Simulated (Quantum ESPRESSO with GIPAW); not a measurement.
# Solid-state NMR of C2H3N by GIPAW, part 2 of 2

Wanted: NMR shieldings for each site of C2H3N.

Quantum ESPRESSO with GIPAW; PBEsol.

So far. Step 2 (The SCF step): It converged in 15 cycles to an estimated accuracy of 2e-11 Ry, on 14 irreducible k-points.

**3. Shieldings (continued)**

Level of this step: DFT, PBEsol, plane-wave PAW (pslibrary 1.0.0 recipes), scalar-relativistic, GIPAW shieldings (Quantum ESPRESSO with GIPAW).

The f-sum rule is met to 0.0014 of 31.7 (0.004 %). Converged shieldings require that this miss be small, but a small miss does not prove them. This build smooths some augmentation functions of the files as it reads them, which, it says, moves results; by how much was not measured here.

From the symmetric part of each tensor, with principal values σ11 ≤ σ22 ≤ σ33: σ_iso is their mean, the span is σ33 − σ11 and the skew 3(σ_iso − σ22)/span. (gipaw.x prints an anisotropy in another convention.)

| site | atom no. | atoms in cell | σ_iso (ppm) | span (ppm) | skew |
| --- | --- | --- | --- | --- | --- |
| N | 1 | 2 | -29.2 | 477.5 | 1.00 |
| C(1) | 3 | 2 | 35.1 | 351.1 | 1.00 |
| C(2) | 5 | 2 | 165.2 | 23.8 | 0.95 |
| H(1) | 7 | 4 | 21.59 | 10.98 | 0.50 |
| H(2) | 11 | 2 | 21.63 | 8.61 | 0.91 |

The macroscopic shape term is switched off. For a spherical sample the valence susceptibility of this run would add about 6 ppm to every site, a rough estimate, since the susceptibility converges slowly and lacks part of the PAW terms. Differences within the crystal don't depend on it, but shieldings of different compounds can't be compared to better than a few ppm without it.

In this run the largest span is that of N (site symmetry m), with principal values -188.6, -187.7 and 288.9 ppm. On N the most shielded direction lies along its short bond to C: a field along the bond can't mix the bonding orbital with those across it, so the paramagnetic term is smallest there.

How the isotropic values are made up (ppm). The core part is that of the free atom's core; bare is the current of the smooth valence states; the last two are what the PAW spheres add to the diamagnetic and the paramagnetic current:

| site | core | bare | reconstruction, dia | reconstruction, para |
| --- | --- | --- | --- | --- |
| N | 235.2 | -50.0 | 5.8 | -220.3 |
| C(1) | 200.0 | -54.9 | 4.8 | -114.7 |
| C(2) | 200.0 | 10.4 | 4.8 | -50.0 |
| H(1) | 0.0 | 20.5 | 1.1 | 0.0 |
| H(2) | 0.0 | 20.6 | 1.1 | 0.0 |

**4. NMR parameters by site**

Spectra are read against a reference compound, and shifts rise as shieldings fall. A slope other than one corrects for the functional's tendency to overstate or understate differences of shielding. For ¹H and ⁷Li, with little paramagnetic shielding, slope and scatter come mostly from geometry, vibration and the shape term.

Shifts follow from reference lines fitted to measured solids with this functional and these files. 13C: δ = (162.2 − σ), zero at TMS, fitted to 5 measured values, from C, Li2CO3, MgCO3, Na2CO3 and SiC, with a scatter of 0.85 ppm r.m.s., on σ without the shape term; 1H: δ = (29.71 − σ) / 1.204, zero at TMS, fitted to 11 measured values, from Ca(BH4)2, Ca(OH)2, CsH2PO4, LiBH4, LiH, MgH2, NaH, NaOH and NH4H2PO4, with a scatter of 0.61 ppm r.m.s., with σ taken with the shape term of a sphere (6.4 ppm here). Kinds of site that fitted badly were split off after the misses were seen, so the scatter is that of the points kept.

Covalently bonded atoms count as neighbours within 1.18 times the sum of their radii. Otherwise a cation's neighbours lie within 1.2 times its shortest bond (1.3 for large cations, each anion's radius taken off where they differ), and an anion's are the cations that count it.

| site | atom no. | atoms in cell | surroundings | bonds (Å) | δ_iso (ppm) |
| --- | --- | --- | --- | --- | --- |
| N | 1 | 2 | bound to C | 1.166 | - |
| C(1) | 3 | 2 | CNC | 1.17 to 1.44 | 127.1 |
| C(2) | 5 | 2 | CCH3 | 1.10 to 1.44 | -3.0 |
| H(1) | 7 | 4 | bound to C | 1.103 | 1.43 |
| H(2) | 11 | 2 | bound to C | 1.103 | 1.40 |

By surroundings the C shifts are 4-coordinate: -3.0; 2-coordinate: 127.1 ppm. The 2 H sites spread over 0.04 ppm in shielding, from H(1) (least shielded) to H(2).

Simulated spectrum: 13C MAS at 10 kHz, 9.4 T (100.7 MHz), lines broadened by 1.2 ppm; rigid lattice, with dipolar and J couplings left out. Lines over 1.5 % of the strongest (ppm: area): 325.8: 0.03, 226.5: 0.29, 127.1: 0.45, 27.8: 0.13, -3.0: 1.00, -71.5: 0.09. Spinning sidebands lie 99.3 ppm apart.

At this broadening the 2 isotropic lines are resolved.

Simulated spectrum, 1H MAS at 100 kHz, 18.8 T (800.5 MHz), lines broadened by 0.5 ppm; rigid lattice, with dipolar and J couplings left out: a single narrow line at 1.42 ppm.

At this broadening the 2 sites give 1 resolved isotropic line.

**5. Other settings and structures**

Each row names what was changed: another mesh tests the sampling of the zone; another functional shows how far the paramagnetic term hangs on the exchange-correlation form; another cutoff tests the basis.

Changes of σ_iso (ppm) against the run above (PBEsol, cutoffs 55 and 340 Ry, mesh 4×4×2, 10 min). Times are CPU times of pw.x and gipaw.x together, on 4 MPI ranks of Arm Neoverse V1, shared host; on a shared host they are rough.

| run | CPU time | f-sum miss | N | C(1) | C(2) | H(1) | H(2) |
| --- | --- | --- | --- | --- | --- | --- | --- |
| mesh 5×5×3 | 14 min | 8.0e-4 | +0.0 | -0.0 | +0.0 | -0.00 | +0.00 |
| PBE | 9.8 min | 0.0013 | +0.6 | +0.4 | -1.9 | +0.31 | +0.31 |
| cutoffs 45 and 340 Ry (coarse on purpose) | 8 min | 0.0055 | -0.2 | -0.1 | +0.1 | -0.07 | -0.07 |

The largest move is -1.9 ppm, on C(2), from PBE.

**6. Results**

| Quantity | Value |
| --- | --- |
| 13C shift | 127.1, -3.0 ppm |
| 1H shift | 1.43, 1.40 ppm |
| 15N shielding without shape term | -29.2 ppm |

**Reading.** 13C has 2 sites, in the ratio 1:1: C(1) (CNC) at a shift of 127.1 and C(2) (CCH3) at a shift of -3.0 ppm. 1H has 2 sites, in the ratio 2:1: H(1) (bound to C) at a shift of 1.43 and H(2) (bound to C) at a shift of 1.40 ppm. The closest two lie 0.032 ppm apart, less than the scatter of the reference line; errors within one crystal cancel in part, but their order is not certain. Going to mesh 5×5×3 changes no isotropic shielding by more than 0.03 ppm, so the main run is converged in that respect. A higher cutoff was not carried through on these files. The cheaper run with cutoffs 45 and 340 Ry takes about 80 % of the time and is off by 0.097 ppm on C(1), and by 0.18 ppm at most. The largest change with the functional is 1.9 ppm in absolute shielding; part of that drops out once each functional has its own reference line. Hydrogen's values are less sure: spans of ¹H carry errors of some ppm on PAW files, the bulk susceptibility matters on its narrow scale, and it is treated as a fixed classical nucleus at 0 K. Groups such as CCH3 often reorient fast at room temperature, which averages anisotropies and couplings that this rigid-lattice calculation keeps whole. This build of gipaw.x prints that it is not audited and that its numbers are no references by themselves. It also reports spline_ps as false although the input sets it; why was not traced.

[Hosts, paths, dates, database ids (printed as entryN), source tags and the programs' standing remarks are cut or masked in the printed files.]

[Where no reference line passes its bar on scatter, no shift is given, so a measured shift of this compound may stand uncompared.]

[This study's Quantum ESPRESSO runs used a patched development version (8.0dev).]
